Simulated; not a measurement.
# SrO (Fm-3m): V_Sr, q = −1

One charge state (−1) of a vacancy in SrO (Fm-3m), run in a cell of 54 host atoms with 1 Sr taken out.

Program: an electronic-structure code. Level of theory: plane-wave PAW DFT, r2SCAN; relaxation and single points of a defect supercell at fixed charge in a uniform background. Results are calculated unless marked as measured.

### 1. The starting structure

The cell holds 53 atoms: 26 Sr and 27 O. Its edges and angles: a = 10.618 Å, b = 10.618 Å, c = 10.618 Å, α = 60.0°, β = 60.0°, γ = 60.0°. It derives from SrO (space group Fm-3m). Nearest the centre at fractional (0.500, 0.500, 0.500): O47 at 2.50 Å, O51 at 2.50 Å, O35 at 2.50 Å, O29 at 2.50 Å, O45 at 2.50 Å, O33 at 2.50 Å, Sr28 at 3.54 Å, Sr11 at 3.54 Å. The cell carries charge −1.

Screening for the image-charge correction: ε∞ = 3.86, ε0 = 21.43, computed on the host (DFPT, PBEsol, on the r2SCAN cell), and a cell off the functional's own equilibrium shifts the ionic part.

The relaxed host is scaled by −3.0 % along all axes; the dielectric constants are those of the unstrained host.

The cell's shortest repeat is 10.6 Å.

Spin is on, and the cell's moment is fixed at 1 μB.

### 2. Relaxation, r2SCAN

Each atom starts 0.05 Å or so off its site in a random direction: a symmetric start keeps its symmetry, and would miss off-centre moves and Jahn–Teller distortions. Forces are taken at one point at (¼, ¼, ¼). The cell holds 1 electron more than the neutral one, with a uniform background that keeps it neutral on the whole. The electron count is odd, so at least one spin is unpaired; this run locks the moment at 1 μB.

qm1_M1.relax/input.yaml reads:

```yaml
crystal:
  lattice:
    - [0.0, 7.50819569, 7.50819569]
    - [7.50819569, 0.0, 7.50819569]
    - [7.50819569, 7.50819569, 0.0]
  atoms:
    - { symbol: Sr, position: [0.16666667, 0.16666667, 0.16666667] }
    - { symbol: O, position: [0.0, 0.0, 0.0] }
    - { symbol: Sr, position: [0.16666667, 0.16666667, 0.5] }
    - { symbol: O, position: [0.0, 0.0, 0.33333333] }
    - { symbol: Sr, position: [0.16666667, 0.16666667, 0.83333333] }
    - { symbol: O, position: [0.0, 0.0, 0.66666667] }
    - { symbol: Sr, position: [0.16666667, 0.5, 0.16666667] }
    - { symbol: O, position: [0.0, 0.33333333, 0.0] }
    - { symbol: Sr, position: [0.16666667, 0.5, 0.5] }
    - { symbol: O, position: [0.0, 0.33333333, 0.33333333] }
    - { symbol: Sr, position: [0.16666667, 0.5, 0.83333333] }
    - { symbol: O, position: [0.0, 0.33333333, 0.66666667] }
    - { symbol: Sr, position: [0.16666667, 0.83333333, 0.16666667] }
    - { symbol: O, position: [0.0, 0.66666667, 0.0] }
    - { symbol: Sr, position: [0.16666667, 0.83333333, 0.5] }
    - { symbol: O, position: [0.0, 0.66666667, 0.33333333] }
    - { symbol: Sr, position: [0.16666667, 0.83333333, 0.83333333] }
    - { symbol: O, position: [0.0, 0.66666667, 0.66666667] }
    - { symbol: Sr, position: [0.5, 0.16666667, 0.16666667] }
    - { symbol: O, position: [0.33333333, 0.0, 0.0] }
    - { symbol: Sr, position: [0.5, 0.16666667, 0.5] }
    - { symbol: O, position: [0.33333333, 0.0, 0.33333333] }
    - { symbol: Sr, position: [0.5, 0.16666667, 0.83333333] }
    - { symbol: O, position: [0.33333333, 0.0, 0.66666667] }
    - { symbol: Sr, position: [0.5, 0.5, 0.16666667] }
    - { symbol: O, position: [0.33333333, 0.33333333, 0.0] }
    - { symbol: O, position: [0.33333333, 0.33333333, 0.33333333] }
    - { symbol: Sr, position: [0.5, 0.5, 0.83333333] }
    - { symbol: O, position: [0.33333333, 0.33333333, 0.66666667] }
    - { symbol: Sr, position: [0.5, 0.83333333, 0.16666667] }
    - { symbol: O, position: [0.33333333, 0.66666667, 0.0] }
    - { symbol: Sr, position: [0.5, 0.83333333, 0.5] }
    - { symbol: O, position: [0.33333333, 0.66666667, 0.33333333] }
    - { symbol: Sr, position: [0.5, 0.83333333, 0.83333333] }
    - { symbol: O, position: [0.33333333, 0.66666667, 0.66666667] }
    - { symbol: Sr, position: [0.83333333, 0.16666667, 0.16666667] }
    - { symbol: O, position: [0.66666667, 0.0, 0.0] }
    - { symbol: Sr, position: [0.83333333, 0.16666667, 0.5] }
    - { symbol: O, position: [0.66666667, 0.0, 0.33333333] }
    - { symbol: Sr, position: [0.83333333, 0.16666667, 0.83333333] }
    - { symbol: O, position: [0.66666667, 0.0, 0.66666667] }
    - { symbol: Sr, position: [0.83333333, 0.5, 0.16666667] }
    - { symbol: O, position: [0.66666667, 0.33333333, 0.0] }
    - { symbol: Sr, position: [0.83333333, 0.5, 0.5] }
    - { symbol: O, position: [0.66666667, 0.33333333, 0.33333333] }
    - { symbol: Sr, position: [0.83333333, 0.5, 0.83333333] }
    - { symbol: O, position: [0.66666667, 0.33333333, 0.66666667] }
    - { symbol: Sr, position: [0.83333333, 0.83333333, 0.16666667] }
    - { symbol: O, position: [0.66666667, 0.66666667, 0.0] }
    - { symbol: Sr, position: [0.83333333, 0.83333333, 0.5] }
    - { symbol: O, position: [0.66666667, 0.66666667, 0.33333333] }
    - { symbol: Sr, position: [0.83333333, 0.83333333, 0.83333333] }
    - { symbol: O, position: [0.66666667, 0.66666667, 0.66666667] }
  host:
    repeats: [3, 3, 3]
    atoms:
      - { symbol: Sr, position: [0.5, 0.5, 0.5] }
      - { symbol: O, position: [0.0, 0.0, 0.0] }
total_charge: -1
basis:
  ecutwfc: 500
  xc_grid: 2
hamiltonian:
  xc: r2scan
  pseudopotentials: { kind: paw, paw: { folder: soft_1 } }
kpoints:
  mp_grid: { grid: [1, 1, 1], shift: [0.25, 0.25, 0.25] }
magnetization:
  spin_polarized: true
  initial_magnetization: 1
  spin_locking: { lock_magnetization: hard }
scf:
  occupations: { method: fixed }
  max_iter: 100
output:
  forces: true
  charged_corrections:
    epsilon: 3.86
    static_epsilon: 21.43
    defect_position: [0.5, 0.5, 0.5]
relax:
  f_tol: 0.02
  max_steps: 80
  random_displacement: { amplitude: 0.05, seed: 9378 }
checkpoint:
  write: "../qm1_M1.relax.run"
  compress: false
  write_wavefunctions: true
  write_every: 100000
```

Run with:

```
dft run input.yaml --threads 8 --pin off --max-ram 15073MiB --backend cpu --events-out ev --progress --plain --runs-dir out
```

Numbers of over 12 decimals in the logs are rounded to 6 here.

What it wrote:

```text
[... repeated set-up lines and file paths are left out, and long positions are rounded to six places ...]
Warning: This run holds its total moment fixed (magnetization.spin_locking.lock_magnetization: hard) and mixes its density by anderson or broyden (scf.mixing.algorithm, typed or taken by auto). [...]
Engine: dft, aarch64-unknown-linux-gnu
Pseudopotentials: kind: paw
Pseudopotential: Sr, paw, valence charge 10, recommended cutoff 500 eV (meta_gga), soft_1/Sr.paw
Pseudopotential: O, paw, valence charge 6, recommended cutoff 500 eV (meta_gga), soft_1/O.paw
Functional definition: r2SCAN
  parameter k0 = 0.174
  parameter k1 = 0.065
  parameter a1 = 4.9479
  exchange = r2scan_x(k0 = k0, k1 = k1, a1 = a1)
  correlation = r2scan_c
Crystal: 53 atoms, lattice volume = 846.519 Å³
Basis set: ecut = 500 eV, 21595 PW (Γ), exchange–correlation on 160×160×160 points (8 copies of the dense FFT grid, shifted against one another)
Bands: 265, of which v1, the nominal top of the filled ones, is band 212 counted from 1 (211 counted from 0)
Symmetry: 1 space group operations
k-points: 1
Non-local potential: Sr, projectors of the file, l = 0: 3, l = 1: 2, l = 2: 2
Non-local potential: O, projectors of the file, l = 0: 2, l = 1: 2, l = 2: 1
PAW form: soft (Blöchl's): semilocal exchange-correlation on the pseudo side does not see the compensation charge
PAW frozen core: Sr, regenerated for the run's functional (the file was generated under x = pbe(κ = 0.804, μ = 0.219515), c = pbe(β = 0.066725))
PAW frozen core: O, regenerated for the run's functional (the file was generated under x = pbe(κ = 0.804, μ = 0.219515), c = pbe(β = 0.066725))
PAW one-centre angular grid: Sr, 302 points (default); XC on 160 Gauss nodes
PAW one-centre angular grid: O, 302 points (default); XC on 160 Gauss nodes
Initial density: superposition of atomic densities (chi_scale 0.1, normalization cell, long waves kept (reshape's long-wave potential 0.27 eV rms))
Starting moments: Σ|m| = 1 μB on 53 of 53 sites
Initial wavefunctions: pseudopotential atomic-orbital guess
Functional: x = r2scan, c = r2scan; τ floored in thin density (d = 2e-4 eV/Å³)
SCF iter   1: F=—  HF=-107855.473110 eV  |F-HF|=—  |Δ(HF+E_count)|=         —  Δρ=4.02e-2 (↑3.65e-2 ↓4.02e-2)  dr2=4.50e1  dr2_τ=5.72e-1  dr2_m=2.27e-1  M=1.000 μB ∫|m|=1.092 μB  β_m=1.20  ethr=3.10e-3  ⟨swp⟩=13.0  Hψ=3260  notcnv=0  defer=106
preconditioner: auto → Resta (q_TF=auto, 2.430 Å⁻¹)  ε∞=3.3  [insulator: Δε(μ)=0.078 eV  Ē_g=16.250 eV  n_scr=180 (ndim 8)  ℏωp=24.6 eV  f_vac=0.001  ε∞_Penn≈3.3]
spin=Collinear: Resta preconditioning applied to the charge; magnetization (m = ρ↑ − ρ↓) channel mixes plain (no charge-response kernel on spin).
SCF iter   2: F=—  HF=-107853.159630 eV  |F-HF|=—  |Δ(HF+E_count)|=    2.31e0  Δρ=1.84e-2 (↑1.66e-2 ↓1.84e-2)  dr2=1.07e1  dr2_τ=1.90e-1  dr2_m=1.39e-1  M=1.000 μB ∫|m|=1.202 μB  β_m=1.20  ethr=3.10e-3  ⟨swp⟩=3.5  Hψ=866  notcnv=0  defer=101  κ⁻¹=1.0e0(r=1)
SCF iter   3: F=—  HF=-107853.607485 eV  |F-HF|=—  |Δ(HF+E_count)|=   4.48e-1  Δρ=1.62e-2 (↑1.11e-2 ↓1.62e-2)  dr2=6.29e0  dr2_τ=7.46e-2  dr2_m=3.17e-1  M=1.000 μB ∫|m|=1.241 μB  β_m=1.20  ethr=2.52e-3  ⟨swp⟩=2.0  Hψ=606  notcnv=0  defer=100  κ⁻¹=1.8e-1(r=2)
SCF iter   4: F=—  HF=-107854.171922 eV  |F-HF|=—  |Δ(HF+E_count)|=   5.64e-1  Δρ=1.19e-2 (↑8.68e-3 ↓1.19e-2)  dr2=3.85e0  dr2_τ=4.10e-2  dr2_m=1.46e-1  M=1.000 μB ∫|m|=1.266 μB  β_m=1.20  ethr=1.49e-3  ⟨swp⟩=2.0  Hψ=619  notcnv=0  defer=100  κ⁻¹=8.9e-2(r=3)
SCF iter   5: F=—  HF=-107854.509020 eV  |F-HF|=—  |Δ(HF+E_count)|=   3.37e-1  Δρ=1.17e-2 (↑6.50e-3 ↓1.17e-2)  dr2=2.64e0  dr2_τ=3.96e-2  dr2_m=2.15e-1  M=1.000 μB ∫|m|=1.246 μB  β_m=1.20  ethr=9.10e-4  ⟨swp⟩=2.0  Hψ=829  notcnv=0  defer=102  κ⁻¹=3.3e-2(r=4)
SCF iter   6: F=—  HF=-107854.779953 eV  |F-HF|=—  |Δ(HF+E_count)|=   2.71e-1  Δρ=6.79e-3 (↑2.74e-3 ↓6.79e-3)  dr2=7.52e-1  dr2_τ=9.63e-3  dr2_m=7.53e-2  M=1.000 μB ∫|m|=1.241 μB  β_m=1.20  ethr=6.25e-4  ⟨swp⟩=2.0  Hψ=836  notcnv=0  defer=102  κ⁻¹=7.0e-3(r=5)
SCF iter   7: F=—  HF=-107854.838019 eV  |F-HF|=—  |Δ(HF+E_count)|=   5.81e-2  Δρ=9.54e-3 (↑1.75e-3 ↓9.54e-3)  dr2=1.09e0  dr2_τ=1.94e-2  dr2_m=1.72e-1  M=1.000 μB ∫|m|=1.266 μB  β_m=1.20  ethr=1.78e-4  ⟨swp⟩=3.0  Hψ=690  notcnv=0  defer=103  κ⁻¹=3.0e-3(r=6)
SCF iter   8: F=—  HF=-107854.827914 eV  |F-HF|=—  |Δ(HF+E_count)|=   1.01e-2  Δρ=9.14e-3 (↑1.41e-3 ↓9.14e-3)  dr2=1.00e0  dr2_τ=1.70e-2  dr2_m=1.59e-1  M=1.000 μB ∫|m|=1.251 μB  β_m=1.20  ethr=1.78e-4  ⟨swp⟩=2.0  Hψ=617  notcnv=0  defer=103  κ⁻¹=2.4e-3(r=7)
SCF iter   9: F=—  HF=-107854.819202 eV  |F-HF|=—  |Δ(HF+E_count)|=   8.71e-3  Δρ=8.76e-3 (↑1.20e-3 ↓8.76e-3)  dr2=9.59e-1  dr2_τ=1.50e-2  dr2_m=1.45e-1  M=1.000 μB ∫|m|=1.246 μB  β_m=1.20  ethr=1.78e-4  ⟨swp⟩=2.0  Hψ=469  notcnv=0  defer=100  κ⁻¹=1.9e-3(r=8)
SCF iter  10: F=—  HF=-107854.817767 eV  |F-HF|=—  |Δ(HF+E_count)|=   1.43e-3  Δρ=7.21e-3 (↑1.16e-3 ↓7.21e-3)  dr2=6.40e-1  dr2_τ=1.03e-2  dr2_m=9.76e-2  M=1.000 μB ∫|m|=1.253 μB  β_m=1.20  ethr=1.78e-4  ⟨swp⟩=1.0  Hψ=502  notcnv=0  defer=100  κ⁻¹=5.3e-4(r=8)
SCF iter  11: F=—  HF=-107854.817638 eV  |F-HF|=—  |Δ(HF+E_count)|=   1.29e-4  Δρ=4.99e-3 (↑6.40e-4 ↓4.99e-3)  dr2=3.10e-1  dr2_τ=4.81e-3  dr2_m=4.70e-2  M=1.000 μB ∫|m|=1.224 μB  β_m=1.20  ethr=1.51e-4  ⟨swp⟩=1.0  Hψ=438  notcnv=0  defer=100  κ⁻¹=3.0e-4(r=8)
SCF iter  12: F=—  HF=-107854.827521 eV  |F-HF|=—  |Δ(HF+E_count)|=   9.88e-3  Δρ=6.74e-3 (↑3.95e-4 ↓6.74e-3)  dr2=5.38e-1  dr2_τ=8.42e-3  dr2_m=8.83e-2  M=1.000 μB ∫|m|=1.240 μB  β_m=1.20  ethr=7.32e-5  ⟨swp⟩=1.5  Hψ=503  notcnv=0  defer=100  κ⁻¹=2.2e-4(r=8)
SCF iter  13: F=—  HF=-107854.824291 eV  |F-HF|=—  |Δ(HF+E_count)|=   3.23e-3  Δρ=5.20e-3 (↑2.97e-4 ↓5.20e-3)  dr2=3.28e-1  dr2_τ=5.17e-3  dr2_m=5.20e-2  M=1.000 μB ∫|m|=1.220 μB  β_m=1.20  ethr=7.32e-5  ⟨swp⟩=1.5  Hψ=439  notcnv=0  defer=100  κ⁻¹=1.7e-4(r=8)
SCF iter  14: F=—  HF=-107854.826354 eV  |F-HF|=—  |Δ(HF+E_count)|=   2.06e-3  Δρ=7.86e-3 (↑2.37e-4 ↓7.86e-3)  dr2=7.28e-1  dr2_τ=1.17e-2  dr2_m=1.21e-1  M=1.000 μB ∫|m|=1.239 μB  β_m=1.20  ethr=7.32e-5  ⟨swp⟩=1.5  Hψ=439  notcnv=0  defer=99  κ⁻¹=1.6e-4(r=8)
SCF iter  15: F=—  HF=-107854.822140 eV  |F-HF|=—  |Δ(HF+E_count)|=   4.21e-3  Δρ=5.34e-3 (↑1.53e-4 ↓5.34e-3)  dr2=3.47e-1  dr2_τ=5.26e-3  dr2_m=5.52e-2  M=1.000 μB ∫|m|=1.218 μB  β_m=1.20  ethr=7.32e-5  ⟨swp⟩=1.5  Hψ=439  notcnv=0  defer=98  κ⁻¹=6.8e-5(r=8)
[...]
SCF iter  15: F=—  HF=-107856.810971 eV  |F-HF|=—  |Δ(HF+E_count)|=   1.31e-8  Δρ=1.02e-5 (↑1.70e-6 ↓1.02e-5)  dr2=1.23e-6  dr2_τ=1.90e-8  dr2_m=2.04e-7  M=1.000 μB ∫|m|=1.204 μB  β_m=1.20  ethr=6.80e-10  ⟨swp⟩=1.5  Hψ=450  notcnv=0  defer=97  κ⁻¹=5.0e-7(r=8)
SCF iter  16: F=—  HF=-107856.810971 eV  |F-HF|=—  |Δ(HF+E_count)|=   2.01e-8  Δρ=8.72e-6 (↑7.62e-7 ↓8.72e-6)  dr2=8.49e-7  dr2_τ=1.33e-8  dr2_m=1.49e-7  M=1.000 μB ∫|m|=1.204 μB  β_m=1.20  ethr=2.90e-10  ⟨swp⟩=1.0  Hψ=433  notcnv=0  defer=97  κ⁻¹=1.4e-6(r=8)
SCF iter  17: F=—  HF=-107856.810971 eV  |F-HF|=—  |Δ(HF+E_count)|=   1.83e-9  Δρ=1.41e-6 (↑4.22e-7 ↓1.41e-6)  dr2=2.55e-8  dr2_τ=3.37e-10  dr2_m=3.56e-9  M=1.000 μB ∫|m|=1.204 μB  β_m=1.20  ethr=2.36e-11  ⟨swp⟩=3.0  Hψ=1461  notcnv=0  κ⁻¹=4.8e-7(r=8)
SCF iter  18: F=—  HF=-107856.810971 eV  |F-HF|=—  |Δ(HF+E_count)|=   1.16e-9  Δρ=2.19e-6 (↑2.40e-7 ↓2.19e-6)  dr2=5.51e-8  dr2_τ=8.15e-10  dr2_m=9.05e-9  M=1.000 μB ∫|m|=1.204 μB  β_m=1.20  ethr=6.02e-12  ⟨swp⟩=2.5  Hψ=922  notcnv=0  κ⁻¹=7.4e-7(r=8)
SCF iter  19: F=—  HF=-107856.810971 eV  |F-HF|=—  |Δ(HF+E_count)|=  5.82e-11  Δρ=7.79e-7 (↑1.60e-7 ↓7.79e-7)  dr2=7.06e-9  dr2_τ=1.01e-10  dr2_m=1.09e-9  M=1.000 μB ∫|m|=1.204 μB  β_m=1.20  ethr=6.02e-12  ⟨swp⟩=2.0  Hψ=961  notcnv=0  κ⁻¹=4.0e-7(r=8)
SCF iter  20: F=-107856.810971 eV  HF=-107856.810971 eV  |F-HF|=1.76e-9  |Δ(HF+E_count)|=  2.47e-10  Δρ=5.20e-7 (↑8.65e-8 ↓5.20e-7)  dr2=2.96e-9  dr2_τ=4.39e-11  dr2_m=4.71e-10  M=1.000 μB ∫|m|=1.204 μB  ethr=1.67e-12  ⟨swp⟩=2.0  Hψ=803  notcnv=0
SCF 5 converged in 20 iterations: F = -107856.810971 eV  dr2 = 2.96e-9
relax step   5: F+E_penalty+E_count = -107856.81097142 eV  Δ(F+E_penalty+E_count) = -5.331e-4 eV  max|allowed force component| = 1.187e-2 eV/Å  Δτ_max = 0.0073 Å  (20 SCF iters, accepted)
NSCF: frozen V_eff on 1 k-points
the band table was solved once a step of the walk had ended and its energy, with any forces and stress, was formed, with the checks that follow a solve (2824 applications of the Hamiltonian). They found nothing against the state; [...]
iter 1 solved again at ethr=1.24e-12 eV; its pass at ethr=3.10e-3 eV (dr2=5.24e-9 eV) is discarded
SCF iter   1: F=—  HF=-107856.810971 eV  |F-HF|=—  |Δ(HF+E_count)|=         —  Δρ=5.21e-7 (↑8.65e-8 ↓5.21e-7)  dr2=3.02e-9  dr2_τ=4.42e-11  dr2_m=4.68e-10  M=1.000 μB ∫|m|=1.204 μB  β_m=1.20  ethr=1.24e-12  ⟨swp⟩=2.0  Hψ=1894  notcnv=0
SCF iter   2: F=-107856.810971 eV  HF=-107856.810971 eV  |F-HF|=2.91e-11  |Δ(HF+E_count)|=  2.04e-10  Δρ=2.68e-7 (↑1.73e-7 ↓2.68e-7)  dr2=5.43e-10  dr2_τ=3.91e-11  dr2_m=2.40e-10  M=1.000 μB ∫|m|=1.204 μB  ethr=1.00e-12  ⟨swp⟩=2.5  Hψ=922  notcnv=0
SCF 6 converged in 2 iterations: F = -107856.810971 eV  dr2 = 5.43e-10
NSCF: frozen V_eff on 1 k-points
the band table was solved once a step of the walk had ended and its energy, with any forces and stress, was formed, with the checks that follow a solve (1887 applications of the Hamiltonian). They found nothing against the state; [...]
SCF converged after 2 iterations
Stability not checked: this state was not tested for a lower state beside it, because the mixer in use, unlike msr1, does not test its closes by its own steps (another_mixer; see scf.mixing.algorithm and scf.lower_state_search)
Magnetization: 1.0000 μB (212.0000 up, 211.0000 down)
Absolute magnetization: 1.2020 μB (∫|ρ↑−ρ↓|, with the PAW one-centre terms)
Spin contamination: 0.0040 ħ² per cell (⟨S²⟩ above its minimum at these occupations)
Per-site moments (μB) at R_I (Å): [(-0.00013882, 1.031433), (0.140300, 1.024993), (-0.000159501, 1.031597), [... 50 left out ...]
Free energy (F): -107856.810971 eV
Harris-Foulkes:  -107856.810971 eV  (|F-HF|=2.91e-11)
Internal energy: -107856.810971 eV  (E = F + TS)
E sigma→0 (E₀):  -107856.810971 eV
Fermi energy:    8.182835 (↑ 7.982065, ↓ 8.182835) eV
--- Per-component energies (eV) ---
  E_band       = -1539.515720
  E_kinetic    = 10821.880231
  E_local      = -23312.235723  (includes V_loc(G=0)·N_el)
  E_nonlocal   = 7461.470692
  E_hartree    = 6369.444090
  E_xc         = -6296.954437
  E_vxc        = -7322.043300  (∫ρ·V_xc dr)
  E_paw        = -74957.284201  (= ΣΔE_a)
  E_vpaw       = -2344.796079  (= ΣTr[D̂ρ^β])
  E_aug_tail   = 0.007010  (compensation charges beyond the density's cutoff)
  E_vtau       = 417.312950  (kinetic-family band-sum trace: ∫τ·v_τ [+ j·A + Jᵃ·Aᵃ] dr)
  E_ewald      = -27938.479282
  E_core_change = -4.659352  (= ΣΔE_core)
  E_smearing   = -0.000000  (= −TS)
  E_closure    = -0.000000  (closes the sum)
  E_deformation_potential = -19.722009  (in the stress; not in F)
  Σ components = -107856.810971   (vs F -107856.810971, Δ=0.00e0)
--- Forces (eV/Å), atoms counted from 1 ---
  atom   1  Sr    -0.00273354     0.00314479    -0.00011458
  atom   2  O     -0.00100263    -0.00025498     0.00087084
  [... 6 atoms left out ...]
  atom   9  Sr    -0.00061511    -0.00775008     0.01179455
  [... 1 atom left out ...]
  atom  11  Sr    -0.00522486     0.00112197    -0.00577565
  [... 17 atoms left out ...]
  atom  29  O      0.00223916     0.00436197     0.00301373
  atom  30  Sr     0.00362521     0.00223268    -0.00453866
  [... 1 atom left out ...]
  atom  32  Sr    -0.00936171    -0.00012364     0.01163478
  atom  33  O      0.00159052     0.00237514    -0.00177055
  [... 1 atom left out ...]
  atom  35  O      0.00342427    -0.00009940    -0.00397556
  [... 9 atoms left out ...]
  atom  45  O     -0.00197983    -0.00330614     0.00591229
  [... 1 atom left out ...]
  atom  47  O     -0.00228623    -0.00517119    -0.00128738
  [... 3 atoms left out ...]
  atom  51  O     -0.00330013     0.00135805    -0.00262169
  [... 2 atoms left out ...]
  max |Σ_I F_I| component: 5.26e-3 eV/Å
--- Charged-cell corrections in eV (Makov–Payne, q = -1.000 e, ε = 21.430) ---
  F (periodic)     = -107856.810971  (uncorrected; the corrections below are reported, never added to it)
  E_corr1          = +0.102579  (monopole, q²α_M/2εL)
  F Makov-Payne    = -107856.708392  (F + E_corr1; no measured alignment; for a localised charge, not one spread in a band: unchecked)
  no potential alignment in this run, which stands beside a crystal: run the host's input off dft write-host-input, and read the two finished runs by dft place-levels (neither reads a slab, a wire or a sheet, whose cell leaves a vacuum)
--- Band table (eV) ---
  k-point 0 ↑: bands = ["-24.9710", "-24.8919", "-24.8531", "-24.8497", [... 257 left out ...] "16.7803", "16.7818", "16.7976", "16.9235"]
  k-point 0 ↓: bands = ["-24.9710", "-24.8924", "-24.8533", "-24.8505", [... 257 left out ...] "16.7895", "16.7908", "16.8079", "16.9341"]
--- Relaxed structure (5 steps of the walk, 5 accepted, 0 SCFs on fresh bases) ---
  F+E_penalty+E_count = -107856.81097142 eV   max|allowed force component| = 1.187e-2 eV/Å
  atoms:
    - { symbol: Sr, position: [0.167018, 0.166851, 0.166323] }
    - { symbol: O, position: [0.000476, 0.000182, -0.000128] }
    [... 6 atoms left out ...]
    - { symbol: Sr, position: [0.173198, 0.499774, 0.500192] }
    [... 1 atom left out ...]
    - { symbol: Sr, position: [0.173895, 0.500402, 0.826417] }
    [... 17 atoms left out ...]
    - { symbol: O, position: [0.323206, 0.321556, 0.677694] }
    - { symbol: Sr, position: [0.500572, 0.827180, 0.172801] }
    [... 1 atom left out ...]
    - { symbol: Sr, position: [0.500484, 0.827365, 0.499831] }
    - { symbol: O, position: [0.321853, 0.678179, 0.322425] }
    [... 1 atom left out ...]
    - { symbol: O, position: [0.322760, 0.678736, 0.676893] }
    [... 9 atoms left out ...]
    - { symbol: O, position: [0.678272, 0.323048, 0.321362] }
    [... 1 atom left out ...]
    - { symbol: O, position: [0.677887, 0.322254, 0.678523] }
    [... 3 atoms left out ...]
    - { symbol: O, position: [0.679079, 0.677565, 0.321915] }
    [... 2 atoms left out ...]
```

Run time: 2.6 min. Hardware: 8 threads of Arm Neoverse V2, shared host; peak memory 3.6 GiB; 20 min of CPU time.

Relaxation path:

| step | energy less that of the first step (eV) | largest force component (eV/Å) |
| --- | --- | --- |
| 1 | 0.0000 | 1.7616 |
| 2 | -1.7259 | 0.4914 |
| 3 | -1.9751 | 0.1582 |
| 4 | -1.9867 | 0.0377 |
| 5 | -1.9873 | 0.0119 |

The atoms that moved most (Å, from the sites as typed, ahead of the random displacement, the mean shift of all atoms taken out):

| atom | dx | dy | dz | length |
| --- | --- | --- | --- | --- |
| O47 | 0.006 | 0.171 | -0.005 | 0.171 |
| O33 | 0.004 | -0.170 | -0.005 | 0.171 |
| O29 | -0.006 | 0.004 | -0.170 | 0.170 |
| O51 | -0.004 | 0.005 | 0.169 | 0.170 |
| O45 | -0.167 | -0.005 | 0.004 | 0.167 |
| O35 | 0.167 | -0.005 | 0.006 | 0.167 |
| Sr11 | -0.049 | 0.000 | 0.052 | 0.071 |
| Sr38 | 0.048 | -0.051 | 0.000 | 0.070 |

The largest force component ends at 0.0119 eV/Å, within the tolerance of 0.02 eV/Å. The energy fell by 1.99 eV, counted from the randomly displaced start.

The atoms nearest to the centre after the run:

| atom | distance (Å) |
| --- | --- |
| O29 | 2.667 |
| O45 | 2.670 |
| O35 | 2.670 |
| O33 | 2.671 |
| O47 | 2.676 |
| O51 | 2.678 |
| Sr11 | 3.464 |
| Sr21 | 3.469 |
| Sr9 | 3.470 |
| Sr38 | 3.471 |
| Sr25 | 3.472 |
| Sr30 | 3.474 |
| Sr28 | 3.475 |
| Sr15 | 3.476 |
| Sr23 | 3.477 |
| Sr32 | 3.478 |

(Part 1 of 2 ends here.)

[Logs are printed without paths, hosts, clocks, repeated set-up lines and the standing remarks that a program may print on its own settings, such as how far it seeks lower states.]

[Hosts, paths, dates, database ids (printed as entryN), source tags and the programs' standing remarks are cut or masked in the printed files.]

[A defect's name tells the site on which it was built; relaxed atoms can leave that site.]

[For some hosts the program warned that the k-mesh of the response run may be too coarse for force constants and the static dielectric constant; such warnings are not shown here.]
